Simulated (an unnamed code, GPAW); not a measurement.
# Second-order optical response of CSeO (model structure)

How strongly does CSeO (model structure) double the frequency of light? The cell was made here by substitution or stacking, whether or not such a phase is known. It was built so: All S replaced by Se in the R3m structure of CSO. The cell is first relaxed with the unnamed code.

Program: GPAW 26.7.0. Level of theory: DFT, LDA, plane-wave PAW (GPAW data sets), scalar-relativistic, independent-particle second-harmonic generation. Results are calculated unless marked as measured.

Most raw output is cut from this account.

### 1. Set-up

The structure is trigonal, space group R3m (No. 160). The conventional cell has a = 6.948 Å, b = 6.948 Å, c = 6.402 Å, α = 90.00°, β = 90.00°, γ = 120.00°. Nearest to Se lie 1 C at 1.64 Å. O has 1 C at 1.24 Å nearest. Nearest to C lie 1 O at 1.24 Å and 1 Se at 1.64 Å. All S replaced by Se in the R3m structure of CSO. Farther neighbours and most contacts between anions are not listed.

### 2. Relaxation

The structure was built or cut out here, so it is relaxed before any spectrum is computed.

This step: DFT, LDA, plane-wave PAW, default files, scalar-relativistic, relaxation (unnamed code).

input.yaml reads:

```yaml
crystal:
  lattice:
    - [3.47402486, 2.00572919, 2.1341168]
    - [-3.47402486, 2.00572919, 2.1341168]
    - [0.0, -4.01145838, 2.1341168]
  atoms:
    - { symbol: Se, position: [0.541004, 0.541004, 0.541004] }
    - { symbol: O, position: [0.991493, 0.991493, 0.991493] }
    - { symbol: C, position: [0.797703, 0.797703, 0.797703] }
kpoints:
  mp_grid: { grid: [5, 5, 5] }
scf:
  occupations: { method: fermi_dirac, width: 0.05 }
hamiltonian:
  xc: lda
output:
  forces: true
  stress: true
relax:
  f_tol: 0.02
  max_steps: 50
  cell: {}
```

Run with:

```console
dft run input.yaml --threads 1 --pin off --max-ram 4096MiB --backend cpu --events-out ev --progress --plain --runs-dir out
```

Wall time 37 s (1 thread of Arm Neoverse V2, shared host); peak memory 0.34 GiB.

Relaxation path:

```tsv
step	energy less that of the first step (eV)	largest force component (eV/Å)	pressure (GPa)	volume (Å³)
1	0.0000	7.6734	-3.27	89.22
2	-0.3232	2.9949	-0.88	82.37
3	-0.4209	1.1235	0.89	72.94
4	-0.4504	0.5698	0.13	68.38
5	-0.4670	0.2459	-0.49	64.95
6	-0.4758	0.1546	-0.14	62.30
7	-0.4753	0.0148	0.03	62.74
8	-0.4748	0.0298	-0.04	62.96
9	-0.4748	0.0010	0.00	62.95
10*	-0.4597	0.0110	-0.36	62.95
11	-0.4648	0.0027	-0.19	61.80
12	-0.4670	0.0016	-0.06	61.13
13	-0.4681	0.0011	0.00	60.76
14*	-0.4631	0.0006	-0.10	60.76
15	-0.4649	0.0008	0.00	60.18
16*	-0.4634	0.0004	-0.02	60.18
```

Relaxation steps marked * repeat the geometry before them on a plane-wave basis chosen anew for their cell, so energy and pressure can jump there.

The run keeps the 6 symmetry operations that it works with, so distortions that break them were not tested.

```tsv
cell as run	before	after	change
a (Å)	4.544	3.968	-12.7 %
b (Å)	4.544	3.968	-12.7 %
c (Å)	4.544	3.968	-12.7 %
α (°)	99.74	98.53	-1.2 %
β (°)	99.74	98.53	-1.2 %
γ (°)	99.74	98.53	-1.2 %
volume (Å³/atom)	29.74	20.06	-32.5 %
```

The atoms that moved most (Å, as changes of fractional coordinates times the final cell):

```tsv
atom	dx	dy	dz	length
Se1	0.000	0.000	-0.161	0.161
O2	0.000	0.000	0.102	0.102
C3	0.000	0.000	0.059	0.059
```

Final coordinates:

```cif
data_structure
_symmetry_space_group_name_H-M 'P 1'
_symmetry_Int_Tables_number 1
_cell_length_a 3.9683
_cell_length_b 3.9683
_cell_length_c 3.9683
_cell_angle_alpha 98.533
_cell_angle_beta 98.533
_cell_angle_gamma 98.533
_cell_volume 60.18
loop_
_atom_site_label
_atom_site_type_symbol
_atom_site_fract_x
_atom_site_fract_y
_atom_site_fract_z
_atom_site_occupancy
Se1 Se 0.51314 0.51314 0.51314 1
O2 O 0.00914 0.00914 0.00914 1
C3 C 0.80791 0.80791 0.80791 1
```

The relaxation ends with a largest force component of 4.2e-4 eV/Å and a pressure of -0.02 GPa.

### 3. Ground state

The self-consistent density comes first; it also tells whether there is a gap, which decides the occupations and the need for a Drude term.

This step: DFT, LDA, plane-wave PAW (GPAW data sets), scalar-relativistic, ground state (GPAW 26.7.0).

gs.py reads:

```python
from ase import Atoms
from ase.dft.bandgap import bandgap
from gpaw import GPAW, PW, FermiDirac

atoms = Atoms(['Se', 'O', 'C'],
              cell=[[3.00701633, 1.73610169, 1.92129778],
                    [-3.00701633, 1.73610169, 1.92129778],
                    [0.00000000, -3.47220338, 1.92129778]],
              scaled_positions=[[0.51314243, 0.51314243, 0.51314243],
                                [0.00914330, 0.00914330, 0.00914330],
                                [0.80791427, 0.80791427, 0.80791427]],
              pbc=[True, True, True])
atoms.calc = GPAW(mode=PW(400), xc='LDA', kpts={'size': (6, 6, 6), 'gamma': True},
                  occupations=FermiDirac(0.05), maxiter=150, txt='gs.txt')
print('energy (eV)', atoms.get_potential_energy())
print('Fermi level (eV)', atoms.calc.get_fermi_level())
print('valence electrons', atoms.calc.get_number_of_electrons())
print('gap (eV)', bandgap(atoms.calc, output=None)[0])
print('direct gap (eV)', bandgap(atoms.calc, direct=True, output=None)[0])
atoms.calc.write('gs.gpw')
```

Run with:

```console
OMP_NUM_THREADS=1 python gs.py
```

Read-outs, printed or worked out from the files:

| Quantity | Value |
| --- | --- |
| energy | -18.67 eV |
| Fermi energy | 2.207 eV |
| gap on the k-mesh | 3.542 eV |
| direct gap on the mesh | 3.818 eV |
| electrons | 16 |

There is a gap, 3.54 eV on this mesh (points off the mesh can give less).

### 4. Momentum matrix elements

Second-order sums need momentum matrix elements between all pairs of bands on a mesh that isn't folded by the point group.

This step: DFT, LDA, plane-wave PAW (GPAW data sets), scalar-relativistic, bands at fixed density, momentum matrix elements (GPAW 26.7.0).

nlo.py reads:

```python
from ase.dft.bandgap import bandgap
from gpaw import GPAW, FermiDirac
from gpaw.nlopt.matrixel import make_nlodata

calc = GPAW('gs.gpw').fixed_density(kpts={'size': (8, 8, 8), 'gamma': True}, nbands=27, convergence={'bands': 21},
                                    occupations=FermiDirac(0.001), symmetry={'point_group': False, 'time_reversal': True}, txt='nlo.txt')
print('gap (eV)', bandgap(calc, output=None)[0])
print('direct gap (eV)', bandgap(calc, direct=True, output=None)[0])
calc.write('nlo.gpw', mode='all')
make_nlodata('nlo.gpw', ni=0, nf=21).write('mml.npz')
```

Run with:

```console
OMP_NUM_THREADS=1 python nlo.py
```

### 5. Second-harmonic generation

χ(2) couples two photons to one and vanishes in a crystal with a centre of inversion.

This step: DFT, LDA, plane-wave PAW (GPAW data sets), scalar-relativistic, independent-particle second-harmonic generation (GPAW 26.7.0).

shg.py reads:

```python
import numpy as np
from gpaw.mpi import world
from gpaw.nlopt.basic import NLOData
from gpaw.nlopt.shg import get_shg

nlodata = NLOData.load('mml.npz', comm=world)
w = np.linspace(0.05, 6, 121)
for pol in ['xxy', 'xxz', 'zxx', 'zzz']:
    x = get_shg(nlodata, freqs=w, eta=0.1, pol=pol, eshift=0.5, gauge='lg', out_name=f'shg_{pol}.npy')
    np.savetxt(f'shg_{pol}.txt', np.c_[w, x[1].real * 1e12, x[1].imag * 1e12], fmt='%.5g', header='eV, Re and Im chi(2) in pm/V')
```

Run with:

```console
OMP_NUM_THREADS=1 python shg.py
```

Read-outs, printed or worked out from the files:

| Item | Value |
| --- | --- |
| largest chi(2) component at low energy | 113.9 pm/V |
| largest chi(2) at a resonance | 1271 pm/V |

|χ(2)(−2ω;ω,ω)| against pump photon energy:

```tsv
pump photon energy (eV)	xxy (pm/V)	xxz (pm/V)	zxx (pm/V)	zzz (pm/V)
0.25	6.31	4.69	65.7	116
0.50	6.67	4.41	67.9	121
0.75	7.33	3.86	71.9	131
1.00	8.44	2.94	78.5	147
1.25	10.3	1.54	89.1	174
1.50	13.5	2.47	107	220
1.75	20.1	8.87	143	308
2.00	38.1	27.1	241	537
2.25	73.4	77.4	356	929
2.50	62.6	90.0	226	757
2.75	50.3	93.5	125	557
3.00	39.0	88.9	95.0	497
3.25	30.9	86.1	69.2	464
3.50	27.9	81.2	64.6	464
3.75	32.7	75.9	56.2	466
4.00	38.7	99.5	47.0	520
4.25	84.1	242	45.9	892
4.50	110	284	28.3	1240
4.75	48.1	76.8	10.2	919
5.00	40.4	91.6	23.9	171
5.25	30.0	62.3	6.55	163
5.50	36.3	76.1	17.2	280
5.75	30.2	48.9	14.4	167
6.00	26.6	14.2	12.0	121
```

### 6. Summary of results

| Item | Value |
| --- | --- |
| largest chi(2) component at low energy (second-harmonic generation, zzz, scissors 0.5 eV) | 114 pm/V |

The largest component at low energy is 114 pm/V with a scissors shift of 0.5 eV; the highest resonance of the components run reaches 1271 pm/V on the program's fine grid, a height that hangs on mesh and broadening. Heights and fine structure depend on the k-mesh and the broadening typed. These are independent-particle sums without local fields or excitons; the scissors shift is typed, and χ(2) falls as the gap grows. Second-order sums converge slowly in k, and this mesh is coarse, so single components can be off by a large factor. Besides steps told in other documents, this task had 2 runs with a known fault of program or setting; those not told in a step above aren't shown.

[Machine, clock and banner lines and Python warnings are left out of the logs.]

[Logs are printed without paths, hosts, clocks, repeated set-up lines and the standing remarks that a program may print on its own settings, such as how far it seeks lower states.]

[Hosts, paths, dates, database ids (printed as entryN), source tags and the programs' standing remarks are cut or masked in the printed files.]
